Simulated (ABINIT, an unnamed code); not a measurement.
# P2Ir (P2_1/c): one start, several treatments of the self-energy, part 2 of 2

Wanted: the gap of P2Ir (P2_1/c) under several approximations.

ABINIT 10.8.3; LDA and many-body steps on it, plane waves. Known limits of the many-body steps: not at the basis limit; no spin polarisation; d states lean on the start; no spin-orbit coupling; coarse k mesh.

So far. Step 4 (G0W0, Godby-Needs plasmon pole): The gap on the mesh goes from 0.62 eV to 1.37 eV, a correction of +0.75 eV. Step 5 (G0W0, von der Linden-Horsch plasmon pole): Against G0W0 in ABINIT (2×2×2 mesh, 277 bands, screening to 141.5 eV, Godby-Needs plasmon pole), the gap moves by +0.118 eV.

## 6. G0W0, Hybertsen-Louie plasmon pole

Level of this step: G0W0 on LDA, plane waves, norm-conserving pseudopotentials (ABINIT).

run.abi reads:

```
acell 3*1.0 Angstrom
rprim 
  5.772335097500 0.000000000000 -0.000000000000
  0.000000000000 5.806731510000 0.000000000000
  -2.128499726500 0.000000000000 5.473140883600
ntypat 2
znucl 15 77
natom 12
typat 1 1 1 1 1 1 1 1 2 2 2 2
xred 
  0.158006700000 0.881881860000 0.870287720000
  0.841993300000 0.381881860000 0.629712280000
  0.841993300000 0.118118140000 0.129712280000
  0.158006700000 0.618118140000 0.370287720000
  0.334322990000 0.377205270000 0.188546390000
  0.665677010000 0.877205270000 0.311453610000
  0.665677010000 0.622794730000 0.811453610000
  0.334322990000 0.122794730000 0.688546390000
  0.271866410000 0.498830410000 0.791578690000
  0.728133590000 0.998830410000 0.708421310000
  0.728133590000 0.501169590000 0.208421310000
  0.271866410000 0.001169590000 0.291578690000
pp_dirpath "pseudos"
pseudos "P.upf, Ir.upf"
ecut 24
ngkpt 2 2 2
nshiftk 1
shiftk 0 0 0
kptopt 1
chksymbreak 0
istwfk *1
occopt 1
irdwfk 1
optdriver 4
nband 277
gwcalctyp 0
ecutsigx 24
symsigma 1
nkptgw 3
kptgw 
  0.5000000000 0.5000000000 0.5000000000
  0.0000000000 0.0000000000 0.0000000000
  0.0000000000 0.5000000000 0.5000000000
bdgw 
  53 56
  53 56
  53 56
ecuteps 5.2
irdscr 1
ppmodel 2
indata_prefix "in"
outdata_prefix "out"
tmpdata_prefix "tmp"
```

Started as:

```bash
$ OMP_NUM_THREADS=1 mpirun -n 16 abinit run.abi > log
```

Numbers of over 12 decimals in the logs are rounded to 6 here.

Output:

```text
.Version 10.8.3 of ABINIT. v10.8.2 released Aug 2026.

 Symmetries : space group P2_1/c (# 14); Bravais mP (primitive monocl.)
[... echo of the input left out ...]
== DATASET  1 ==================================================================
-   mpi_nproc: 16, omp_nthreads: 1 (-1 if OMP is not activated)

--- !DatasetInfo
iteration_state: {dtset: 1, }
dimensions: {natom: 12, nkpt: 8, mband: 277, nsppol: 1, nspinor: 1, nspden: 1, mpw: 6990, }
cutoff_energies: {ecut:  24.0, pawecutdg:  -1.0, }
[...]
Band     E0 <VxcDFT>   SigX SigC(E0)      Z dSigC/dE  Sig(E)    E-E0       E
[...]
55  11.512 -17.001 -13.480  -2.626   0.837  -0.195 -16.252   0.749  12.261
       56  11.512 -17.001 -13.480  -2.626   0.837  -0.195 -16.252   0.749  12.261

== END DATASET(S) ==============================================================
================================================================================

 -outvars: echo values of variables after computation  --------
           etotal      0.0000000000E+00
            nband         277
             nkpt           8
          spgroup          14
 [... the other variables as echoed above ...]

 Calculation completed.
```

Numbers from this step:

- G0W0 gap on the points computed: 1.431 eV
- starting gap on the mesh: 0.6207 eV
- k of the valence top: 0, 0.5, 0.5
- k of the conduction bottom: 0, 0, 0
- least direct G0W0 gap on the computed points: 2.203 eV

Against G0W0 in ABINIT (2×2×2 mesh, 277 bands, screening to 141.5 eV, Godby-Needs plasmon pole), the gap moves by +0.065 eV.

## 7. One-shot Hartree-Fock

This step: one-shot Hartree-Fock on LDA, plane waves, norm-conserving pseudopotentials.

Changes to run.abi since step 6:

```diff
@@ -34,4 +34,4 @@
 optdriver 4
-nband 277
-gwcalctyp 0
+nband 58
+gwcalctyp 5
 ecutsigx 24
@@ -47,5 +47,4 @@
   53 56
-ecuteps 5.2
-irdscr 1
-ppmodel 2
+ixc_sigma 40
+fftgw 31
 indata_prefix "in"
```

Output:

```text
.Version 10.8.3 of ABINIT. v10.8.2 released Aug 2026.

 Symmetries : space group P2_1/c (# 14); Bravais mP (primitive monocl.)
[... echo of the input left out ...]
== DATASET  1 ==================================================================
-   mpi_nproc: 16, omp_nthreads: 1 (-1 if OMP is not activated)

--- !DatasetInfo
iteration_state: {dtset: 1, }
dimensions: {natom: 12, nkpt: 8, mband: 58, nsppol: 1, nspinor: 1, nspden: 1, mpw: 6990, }
cutoff_energies: {ecut:  24.0, pawecutdg:  -1.0, }
[...]
Band     E0 <VxcDFT>   SigX SigC(E0)      Z dSigC/dE  Sig(E)    E-E0       E
[...]
55  11.512 -17.001 -13.480   0.000   1.000   0.000 -13.480   3.521  15.033
       56  11.512 -17.001 -13.480   0.000   1.000   0.000 -13.480   3.521  15.033

== END DATASET(S) ==============================================================
================================================================================

 -outvars: echo values of variables after computation  --------
           etotal      0.0000000000E+00
            nband          58
             nkpt           8
          spgroup          14
 [... the other variables as echoed above ...]

 Calculation completed.
```

Numbers from this step:

- quasiparticle gap on the points computed: 5.276 eV
- starting gap on the mesh: 0.6207 eV
- k of the valence top: 0.5, 0.5, 0.5
- k of the conduction bottom: 0, 0, 0
- least direct quasiparticle gap on the computed points: 6.676 eV

Against G0W0 in ABINIT (2×2×2 mesh, 277 bands, screening to 141.5 eV, Godby-Needs plasmon pole), the gap moves by +3.910 eV.

## 8. The runs together

```tsv
run	mesh	bands	screening cutoff (eV)	DFT gap (eV)	gap on the mesh (eV)	direct (eV)	ε∞ used
G0W0, Godby-Needs plasmon pole	2×2×2	277	141.5	0.621	1.366	2.152	18.81
G0W0, von der Linden-Horsch plasmon pole	2×2×2	277	141.5	0.621	1.484	2.182	18.81
G0W0, Hybertsen-Louie plasmon pole	2×2×2	277	141.5	0.621	1.431	2.203	18.81
one-shot Hartree-Fock	2×2×2	-	-	0.621	5.276	6.676	-
```

## 9. Summary of results

```yaml
g0w0_godby_needs_plasmon_pole: 1.366 eV
g0w0_von_der_linden_horsch_plasmon_pole: 1.484 eV
g0w0_hybertsen_louie_plasmon_pole: 1.431 eV
one_shot_hartree_fock: 5.276 eV
known_limits: not at the basis limit; no spin polarisation; d states lean on the start; no spin-orbit coupling; coarse k mesh
```

In words: G0W0, von der Linden-Horsch plasmon pole: +0.118 eV against G0W0, Godby-Needs plasmon pole. G0W0, Hybertsen-Louie plasmon pole: +0.065 eV against G0W0, Godby-Needs plasmon pole. One-shot Hartree-Fock: +3.910 eV against G0W0, Godby-Needs plasmon pole. Bare exchange alone opens the gap to 5.28 eV; against G0W0, correlation takes back 3.91 eV. Bands and cutoff are finite, so the gap is not at the basis limit. The miss can reach some tenths of an eV and take either sign; the mesh is an error of its own. In the G0W0 runs levels were corrected at 3 k points alone, so a gap called «on the mesh» is the least over those, and an edge elsewhere would be missed. The 2×2×2 mesh is coarse for this cell, which bears on the long-range parts of exchange and screening. The runs have no spin polarisation. For a closed low-spin shell that is the natural state; where a d or f shell is open it is a constraint, and the gap is then not the crystal's own. With d states at the gap, one-shot GW leans hard on its start. The many-body steps are scalar-relativistic: spin-orbit coupling is not in them.

[Paths, hosts, dates, memory and timing lines, banners, echoed tables and standing remarks are left out of the program output.]

[Logs are printed without paths, hosts, clocks, repeated set-up lines and the standing remarks that a program may print on its own settings, such as how far it seeks lower states.]

[Runs of the session that timed out or met a known fault of the program may be left out.]

[Hosts, paths, dates, database ids (printed as entryN), source tags and the programs' standing remarks are cut or masked in the printed files.]

[G0W0 gaps are taken among the corrected bands and points alone; a level outside them can change the order at an edge.]

[Where the unnamed code stands beside ABINIT at settings called matched, ABINIT's density can come from a denser mesh and the files from another edition; pairs whose starting gaps differed by over 0.03 eV were left out, so agreement reads better than it is.]
